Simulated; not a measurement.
# AlCl3: band edges from 1 to 2 sheets (PBEsol)

How do the band edges of AlCl3 move as sheets are stacked?

All values are computed: unnamed code, PBEsol, plane waves, scalar-relativistic unless marked; slabs or sheets with vacuum, the vacuum level from the planar mean of the electrostatic potential.

| sheets | ionisation potential (eV) | affinity (eV) | gap (eV) | gap on the path |
| --- | --- | --- | --- | --- |
| 1 | 7.88 | 2.33 | 5.55 | direct at M |
| 2 | 7.74 | 2.46 | 5.28 | - |

From 1 to 2 sheets the gap goes from 5.55 to 5.28 eV: the valence top moves up by 0.14 eV and the conduction bottom down by 0.13 eV. Both edges share the change. Levels whose orbitals reach out of the sheet split into bonding and antibonding partners across the gap between sheets, and the partner nearer the gap forms the new edge. The in-plane lattices differ by 0.7 %, which moves the edges too.

Kohn–Sham gaps are too small, and the added screening by further sheets, which shifts true quasiparticle edges, is missing.

Wall times in the study that this comes from, which may hold more runs than are used here (AlCl3, cutoff 420 eV), on shared hosts:

| run | level | atoms | k-mesh | hardware | wall time |
| --- | --- | --- | --- | --- | --- |
| relaxation of atoms | PBEsol+D3(BJ) | 8 | 3×3×1 | 8 threads of Arm Neoverse V2 | 2 s |
| SCF, states at listed k-points, fields at the nuclei and DOS | PBEsol | 8 | 6×6×1 | 8 threads of Arm Neoverse V2 | 7.5 s |
| cell relaxation | PBEsol+D3(BJ) | 16 | 3×3×1 | 4 threads of Intel Xeon 6975P-C (Granite Rapids) | 13 s |
| SCF, states at listed k-points, fields at the nuclei and DOS | PBEsol | 16 | 6×6×1 | 4 threads of Intel Xeon 6975P-C (Granite Rapids) | 29 s |
